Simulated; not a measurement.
# AlH3 (R-3c): V_H, q = +2

Wanted: the geometry of V_H at charge +2 in AlH3 (R-3c), and the states that it brings. We take a cell of 64 host atoms with 1 H taken out.

Method: plane-wave PAW DFT, PBEsol and HSE06 form with 0.15 exact exchange; relaxation and single points of a defect supercell at fixed charge in a uniform background.

Report form: the programs' logs are mostly left out.

In doubt: the hybrid run may have settled on a false gap or state (steps 4, 5), so the values of those runs are not to be relied on; a hybrid run on one k-point (steps 4, 5), which bears on gaps, levels and energies.

## 1. Starting point

The cell holds 63 atoms: 16 Al and 47 H. Cell: a = 9.317 Å, b = 9.317 Å, c = 9.317 Å, α = 55.6°, β = 55.6°, γ = 55.6°. It derives from AlH3 (space group R-3c). Nearest the centre at fractional (0.375, 0.549, 0.701): Al25 at 1.72 Å, Al57 at 1.72 Å, H28 at 2.42 Å, H23 at 2.42 Å, H30 at 2.42 Å, H13 at 2.42 Å, H27 at 2.46 Å, H55 at 2.46 Å. The cell carries charge +2.

Coordinates:

```xyz
63
Lattice="4.3455 2.5088 7.8505 -4.3455 2.5088 7.8505 0.0000 -5.0177 7.8505" Properties=species:S:1:pos:R:3 pbc="T T T"
Al    0.0000    0.0000    5.8878
Al    0.0000    0.0000    0.0000
H    -0.7552    1.2008    4.9065
H     1.4175    0.0536    4.9065
H     0.6623    1.2544    6.8691
H    -1.4175   -0.0536    6.8691
H     0.7552   -1.2008    6.8691
H    -0.6623   -1.2544    4.9065
Al    0.0000   -2.5088    9.8131
Al    0.0000   -2.5088    3.9252
H    -0.7552   -1.3080    8.8318
H     1.4175   -2.4552    8.8318
H     0.6623   -1.2544   10.7944
H    -1.4175   -2.5625   10.7944
H     0.7552   -3.7097   10.7944
H    -0.6623   -3.7633    8.8318
Al   -2.1727    1.2544    9.8131
Al   -2.1727    1.2544    3.9252
H    -2.9279    2.4552    8.8318
H    -0.7552    1.3080    8.8318
H    -1.5104    2.5088   10.7944
H    -3.5903    1.2008   10.7944
H    -1.4175    0.0536   10.7944
H    -2.8351    0.0000    8.8318
Al   -2.1727   -1.2544   13.7383
Al   -2.1727   -1.2544    7.8505
H    -2.9279   -0.0536   12.7570
H    -1.5104    0.0000   14.7196
H    -3.5903   -1.3080   14.7196
H    -1.4175   -2.4552   14.7196
H    -2.8351   -2.5088   12.7570
Al    2.1727    1.2544    9.8131
Al    2.1727    1.2544    3.9252
H     1.4175    2.4552    8.8318
H     3.5903    1.3080    8.8318
H     2.8351    2.5088   10.7944
H     0.7552    1.2008   10.7944
H     2.9279    0.0536   10.7944
H     1.5104    0.0000    8.8318
Al    2.1727   -1.2544   13.7383
Al    2.1727   -1.2544    7.8505
H     1.4175   -0.0536   12.7570
H     3.5903   -1.2008   12.7570
H     2.8351    0.0000   14.7196
H     0.7552   -1.3080   14.7196
H     2.9279   -2.4552   14.7196
H     1.5104   -2.5088   12.7570
Al    0.0000    2.5088   13.7383
Al    0.0000    2.5088    7.8505
H    -0.7552    3.7097   12.7570
H     1.4175    2.5625   12.7570
H     0.6623    3.7633   14.7196
H    -1.4175    2.4552   14.7196
H     0.7552    1.3080   14.7196
H    -0.6623    1.2544   12.7570
Al    0.0000    0.0000   17.6635
Al    0.0000    0.0000   11.7757
H    -0.7552    1.2008   16.6822
H     1.4175    0.0536   16.6822
H     0.6623    1.2544   18.6448
H    -1.4175   -0.0536   18.6448
H     0.7552   -1.2008   18.6448
H    -0.6623   -1.2544   16.6822
```

The host's dielectric constants go in as inputs: (4.97, 4.97, 5.17) for the electrons alone, (11.61, 11.61, 14.44) with the ions, computed on the host (DFPT, PBEsol).

The cell's shortest repeat is 8.7 Å.

The run is spin-polarised, with the moment locked to 1 μB.

## 2. Geometry, PBEsol

Each atom starts 0.08 Å or so off its site in a random direction: a symmetric start keeps its symmetry, and would miss off-centre moves and Jahn–Teller distortions. Forces are taken at the zone centre alone. The cell holds 2 electrons fewer than the neutral one, with a uniform background that keeps it neutral on the whole. The electron count is odd, so at least one spin is unpaired; this run locks the moment at 1 μB.

A first try with fixed occupations did not converge (100 cycles in all, 2.3 s). This run has a Fermi–Dirac width of 0.01 eV.

The input, qp2_M1.relax_smeared/input.yaml:

```yaml
crystal:
  lattice:
    - [2.17272665, 1.25442433, 3.92522725]
    - [-2.17272665, 1.25442433, 3.92522725]
    - [0.0, -2.50884861, 3.92522727]
  atoms:
    - { symbol: Al, position: [0.5, 0.5, 0.5] }
    - { symbol: Al, position: [0.0, 0.0, 0.0] }
    - { symbol: H, position: [0.402412, 0.75, 0.097588] }
    - { symbol: H, position: [0.75, 0.097588, 0.402412] }
    - { symbol: H, position: [0.902412, 0.597588, 0.25] }
    - { symbol: H, position: [0.25, 0.902412, 0.597588] }
    - { symbol: H, position: [0.597588, 0.25, 0.902412] }
    - { symbol: H, position: [0.097588, 0.402412, 0.75] }
  supercell: [2, 2, 2]
  defects: [{ vacancy: 27 }]
total_charge: 2
basis:
  ecutwfc: 420
  xc_grid: 2
hamiltonian:
  xc: pbesol
kpoints:
  mp_grid: { grid: [1, 1, 1] }
magnetization:
  spin_polarized: true
  initial_magnetization: 1
  spin_locking: { lock_magnetization: hard }
scf:
  occupations: { method: fermi_dirac, width: 0.01 }
  max_iter: 100
output:
  forces: true
  charged_corrections:
    epsilon: [4.97, 4.97, 5.17]
    static_epsilon: [11.61, 11.61, 14.44]
    defect_position: [0.375, 0.55869, 0.69131]
relax:
  f_tol: 0.02
  max_steps: 60
  random_displacement: { amplitude: 0.08, seed: 7665 }
checkpoint:
  write: "../qp2_M1.relax_smeared.run"
  compress: false
  write_wavefunctions: true
  write_every: 100000
```

Run with:

```sh
$ dft run input.yaml --threads 32 --pin off --max-ram 131891MiB --backend cuda --events-out ev --progress --plain --runs-dir out
```

Run time: 3.2 s. Hardware: 1 × NVIDIA GB200 with 32 threads of Arm Neoverse V2, shared host; peak memory 1.2 GiB; 16 s of CPU time.

The steps of the relaxation:

| step | energy less that of the first step (eV) | largest force component (eV/Å) |
| --- | --- | --- |
| 1 | 0.0000 | 2.3983 |
| 2 | -1.4836 | 0.8644 |
| 3 | -2.0470 | 0.1639 |
| 4 | -2.0971 | 0.0426 |
| 5 | -2.0988 | 0.0374 |
| 6 | -2.1004 | 0.0071 |

The atoms that moved most (Å, from the sites as typed, ahead of the random displacement, the mean shift of all atoms taken out):

```
atom      dx      dy      dz  length
Al57   0.168   0.254  -0.201   0.364
Al25  -0.302  -0.018   0.201   0.363
 H37   0.017   0.258  -0.141   0.294
 H29  -0.231   0.114   0.141   0.294
 H35   0.088  -0.152   0.000   0.175
 H55   0.035  -0.116   0.049   0.131
 H27   0.083  -0.088  -0.048   0.130
 H30   0.040   0.061  -0.102   0.126
```

The largest force component ends at 0.0071 eV/Å, within the tolerance of 0.02 eV/Å. The energy fell by 2.10 eV, counted from the randomly displaced start.

Neighbours of the ideal centre at the end:

| atom | distance (Å) |
| --- | --- |
| Al25 | 2.085 |
| Al57 | 2.094 |
| H30 | 2.291 |
| H13 | 2.301 |
| H27 | 2.344 |
| H55 | 2.346 |
| H28 | 2.408 |
| H23 | 2.413 |
| H31 | 2.447 |
| H42 | 2.451 |

## 3. Levels and charges at this geometry

The energy is taken again at one point at (¼, ¼, ¼), on the same structure. This run also reports how far each state near the gap is spread, and the spin density at the nuclei.

The sampling is now one point at (¼, ¼, ¼).

The input, qp2_M1.semi/input.yaml:

```yaml
crystal:
  checkpoint: "../qp2_M1.relax_smeared.run"
  host: checkpoint
total_charge: 2
basis:
  ecutwfc: 420
  xc_grid: 2
hamiltonian:
  xc: pbesol
kpoints:
  mp_grid: { grid: [1, 1, 1], shift: [0.25, 0.25, 0.25] }
magnetization:
  spin_polarized: true
  initial_magnetization: 1
  spin_locking: { lock_magnetization: hard }
scf:
  occupations: { method: fermi_dirac, width: 0.01 }
  max_iter: 100
output:
  forces: true
  charged_corrections:
    epsilon: [4.97, 4.97, 5.17]
    static_epsilon: [11.61, 11.61, 14.44]
    defect_position: [0.375, 0.55869, 0.69131]
  eigenvalues: true
  eigenstates: { localisation: true }
  efg: {}
checkpoint:
  read: "../qp2_M1.relax_smeared.run"
  write: "../qp2_M1.semi.run"
  compress: false
  write_wavefunctions: false
  write_every: 100000
```

It took 2.5 s on 1 × NVIDIA GB200 with 32 threads; peak memory 1.4 GiB; 24 s of CPU time.

Under PBEsol at one point at (¼, ¼, ¼) the largest force component on this structure is 0.07 eV/Å.

States next to the filling edge at the first k-point, on the run's own zero (eigenstates.tsv). The participation number counts the atoms that a state is spread over, of 63; bands count from 0.

| spin | band | energy (eV) | occupation | participation | largest share on | share |
| --- | --- | --- | --- | --- | --- | --- |
| down | 40 | 0.954 | 1.00 | 38.3 | H58 | 0.05 |
| down | 41 | 0.976 | 1.00 | 36.6 | H6 | 0.06 |
| down | 42 | 1.013 | 1.00 | 35.6 | H4 | 0.07 |
| down | 43 | 1.240 | 1.00 | 36.7 | H12 | 0.05 |
| down | 44 | 1.319 | 1.00 | 39.5 | H62 | 0.04 |
| down | 45 | 1.357 | 0.91 | 26.8 | H59 | 0.08 |
| down | 46 | 1.402 | 0.10 | 38.5 | H21 | 0.04 |
| down | 47 | 4.571 | 0.00 | 47.7 | Al25 | 0.04 |
| down | 48 | 4.934 | 0.00 | 53.4 | Al25 | 0.04 |
| down | 49 | 5.193 | 0.00 | 54.4 | Al40 | 0.04 |
| down | 50 | 5.232 | 0.00 | 57.3 | Al2 | 0.03 |
| up | 41 | 0.914 | 1.00 | 35.4 | H6 | 0.06 |
| up | 42 | 0.947 | 1.00 | 33.7 | H4 | 0.08 |
| up | 43 | 1.179 | 1.00 | 38.9 | H12 | 0.05 |
| up | 44 | 1.222 | 1.00 | 40.8 | H23 | 0.04 |
| up | 45 | 1.286 | 1.00 | 41.8 | H8 | 0.04 |
| up | 46 | 1.299 | 1.00 | 32.6 | H61 | 0.07 |
| up | 47 | 4.552 | 0.00 | 47.6 | Al25 | 0.04 |
| up | 48 | 4.917 | 0.00 | 53.4 | Al25 | 0.04 |
| up | 49 | 5.170 | 0.00 | 54.3 | Al40 | 0.04 |
| up | 50 | 5.210 | 0.00 | 57.3 | Al2 | 0.03 |
| up | 51 | 5.392 | 0.00 | 42.1 | Al25 | 0.06 |

The largest moments in the atoms' spheres: H21 0.03, H7 0.03, H15 0.03, H5 0.03, H42 0.03, H31 0.03 μB.

Contact couplings A = (2/3) μ0 ge μB gN μN ρs / (2S h), for each element's most abundant magnetic isotope:

| atom | isotope | distance from the centre (Å) | contact spin density (e/Å³) | A (MHz) |
| --- | --- | --- | --- | --- |
| H21 | 1H | 4.27 | 0.112 | 74.3 |
| H7 | 1H | 4.26 | 0.109 | 72.1 |
| H15 | 1H | 3.53 | 0.106 | 70.2 |
| H5 | 1H | 3.53 | 0.103 | 68.5 |
| H42 | 1H | 2.45 | 0.0980 | 64.9 |
| H31 | 1H | 2.45 | 0.0950 | 62.9 |
| H13 | 1H | 2.30 | 0.0929 | 61.5 |
| H54 | 1H | 3.51 | 0.0907 | 60.1 |
| H30 | 1H | 2.29 | 0.0899 | 59.5 |
| H50 | 1H | 4.90 | 0.0891 | 59.0 |

## 4. Geometry, HSE06 form with 0.15 exact exchange

A change of functional changes the forces, most of all where a carrier localises, so the structure is relaxed again under HSE06 form with 0.15 exact exchange.

The sampling is now the zone centre alone.

The input, qp2_M1.hrelax/input.yaml:

```yaml
crystal:
  checkpoint: "../qp2_M1.relax_smeared.run"
  host: checkpoint
total_charge: 2
basis:
  ecutwfc: 420
  xc_grid: 2
hamiltonian:
  xc: { preset: hse06, exx: 0.15 }
kpoints:
  mp_grid: { grid: [1, 1, 1] }
magnetization:
  spin_polarized: true
  initial_magnetization: 1
  spin_locking: { lock_magnetization: hard }
scf:
  occupations: { method: fermi_dirac, width: 0.01 }
  max_iter: 100
output:
  forces: true
  charged_corrections:
    epsilon: [4.97, 4.97, 5.17]
    static_epsilon: [11.61, 11.61, 14.44]
    defect_position: [0.375, 0.55869, 0.69131]
relax:
  f_tol: 0.03
  max_steps: 40
  escape_saddle: false
checkpoint:
  read: "../qp2_M1.relax_smeared.run"
  write: "../qp2_M1.hrelax.run"
  compress: false
  write_wavefunctions: true
  write_every: 100000
```

It took 5.8 s on 1 × NVIDIA GB200 with 32 threads; peak memory 1.4 GiB.

Relaxation path:

```csv
step,energy less that of the first step (eV),largest force component (eV/Å)
1,0.0000,0.1736
2,-0.1120,0.0495
3,-0.1210,0.0230
```

The atoms that moved most (Å):

```
atom      dx      dy      dz  length
  H5  -0.050  -0.006   0.008   0.051
 H15   0.029   0.041  -0.007   0.051
 H50  -0.028  -0.040   0.004   0.049
 H29   0.027  -0.039  -0.010   0.048
 H35  -0.024   0.042   0.000   0.048
  H8   0.047   0.005  -0.004   0.048
 H37   0.020  -0.042   0.010   0.048
  H4  -0.024   0.041  -0.001   0.048
```

The largest force component ends at 0.0230 eV/Å, within the tolerance of 0.03 eV/Å. The energy fell by 0.12 eV.

The atoms nearest to the centre after the run:

| atom | distance (Å) |
| --- | --- |
| Al25 | 2.073 |
| Al57 | 2.083 |
| H30 | 2.275 |
| H13 | 2.284 |
| H55 | 2.346 |
| H27 | 2.347 |
| H31 | 2.414 |
| H42 | 2.418 |
| H28 | 2.418 |
| H23 | 2.423 |

## 5. Single point on the relaxed structure

This run also reports how far each state near the gap is spread, and the spin density at the nuclei.

The input, qp2_M1.hyb/input.yaml:

```yaml
crystal:
  checkpoint: "../qp2_M1.hrelax.run"
  host: checkpoint
total_charge: 2
basis:
  ecutwfc: 420
  xc_grid: 2
hamiltonian:
  xc: { preset: hse06, exx: 0.15 }
kpoints:
  mp_grid: { grid: [1, 1, 1] }
magnetization:
  spin_polarized: true
  initial_magnetization: 1
  spin_locking: { lock_magnetization: hard }
scf:
  occupations: { method: fermi_dirac, width: 0.01 }
  max_iter: 100
output:
  forces: true
  charged_corrections:
    epsilon: [4.97, 4.97, 5.17]
    static_epsilon: [11.61, 11.61, 14.44]
    defect_position: [0.375, 0.55869, 0.69131]
  eigenvalues: true
  eigenstates: { localisation: true }
  efg: {}
checkpoint:
  read: "../qp2_M1.hrelax.run"
  write: "../qp2_M1.hyb.run"
  compress: false
  write_wavefunctions: false
  write_every: 100000
```

The job ended after 6.5 s (1 × NVIDIA GB200 with 32 threads; peak memory 1.5 GiB; 63 s of CPU time).

Under HSE06 form with 0.15 exact exchange at the zone centre alone, the highest filled state is spin down, spread over 36 of 63 atoms, and the lowest empty one, 0.22 eV above it, is spin down, spread over 36 of 63 atoms.

The largest moments in the atoms' spheres: H21 0.04, H7 0.03, H50 0.03, H24 0.03, H15 0.03, H47 0.03 μB.

Contact couplings A = (2/3) μ0 ge μB gN μN ρs / (2S h), for each element's most abundant magnetic isotope:

| atom | isotope | distance from the centre (Å) | contact spin density (e/Å³) | A (MHz) |
| --- | --- | --- | --- | --- |
| H21 | 1H | 4.27 | 0.144 | 95.2 |
| H7 | 1H | 4.26 | 0.134 | 88.8 |
| H50 | 1H | 4.86 | 0.128 | 84.9 |
| H24 | 1H | 4.60 | 0.126 | 83.7 |
| H15 | 1H | 3.52 | 0.122 | 80.5 |

## 6. What came out

| Item | Value |
| --- | --- |
| charge | +2 |
| total moment | 1.00 μB, locked in the input |
| energy gained in the first finished relaxation of this state as set up | 2.10 eV, from the randomly displaced start |
| largest displacement from the ideal sites (HSE06 form with 0.15 exact exchange) | 0.36 Å, counted against the far atoms |
| atoms nearest to the centre (HSE06 form with 0.15 exact exchange) | Al 2.07, Al 2.08, H 2.27, H 2.28, H 2.35, H 2.35 Å |
| states at the filling edge (PBEsol, one point at (¼, ¼, ¼)) | filled in part |
| largest moment in an atom's sphere (PBEsol, one point at (¼, ¼, ¼)) | 0.03 μB on H21, 4.3 Å from the centre; 2 others come within a tenth of that |
| highest filled state at the first k-point (HSE06 form with 0.15 exact exchange, zone centre alone) | spin down, spread over 36 of 63 atoms |
| lowest empty state at the first k-point (HSE06 form with 0.15 exact exchange, zone centre alone) | 0.22 eV above it, spin down, spread over 36 of 63 atoms |
| largest moment in an atom's sphere (HSE06 form with 0.15 exact exchange, zone centre alone) | 0.04 μB on H21, 4.3 Å from the centre; 1 other comes within a tenth of that |

In words: At charge +2 the cell relaxes by 2.10 eV from its start (a figure that depends in part on that start) in its first finished relaxation; after the last one (HSE06 form with 0.15 exact exchange) atoms stand up to 0.36 Å from the ideal sites; at the first k-point (HSE06 form with 0.15 exact exchange, zone centre alone) the highest filled state is spread over 36 of 63 atoms and the lowest empty one lies 0.22 eV above it. The energy fell by 2.100 eV from the randomly displaced start; against the sites as typed, Al57 ends farthest off, by 0.36 Å, once the mean shift is taken out. Under PBEsol at one point at (¼, ¼, ¼), some levels at the filling edge are filled in part, under a smearing of 0.01 eV. Under PBEsol the spin or a carrier reads as spread out; as far as it is, those hyperfine couplings shrink as the cell grows and aren't those of a centre alone. Under HSE06 form with 0.15 exact exchange, first to last step the energy falls by 0.121 eV; the largest move, 0.05 Å, is that of H5 and 1 other atom alike. Under HSE06 form with 0.15 exact exchange the spin or a carrier reads as spread out; as far as it is, those hyperfine couplings shrink as the cell grows and aren't those of a centre alone. Fixed occupations did not converge here, and a width of 0.01 eV did. Keep in mind (HSE06 form with 0.15 exact exchange results): sampling at the zone centre alone can move energies of charged and open-shell states by tenths of an eV or more in cells of this size; the images are only 8.7 Å apart.

[Logs are printed without paths, hosts, clocks, repeated set-up lines and the standing remarks that a program may print on its own settings, such as how far it seeks lower states.]

[Hosts, paths, dates, database ids (printed as entryN), source tags and the programs' standing remarks are cut or masked in the printed files.]

[A defect's name tells the site on which it was built; relaxed atoms can leave that site.]

[For some hosts the program warned that the k-mesh of the response run may be too coarse for force constants and the static dielectric constant; such warnings are not shown here.]
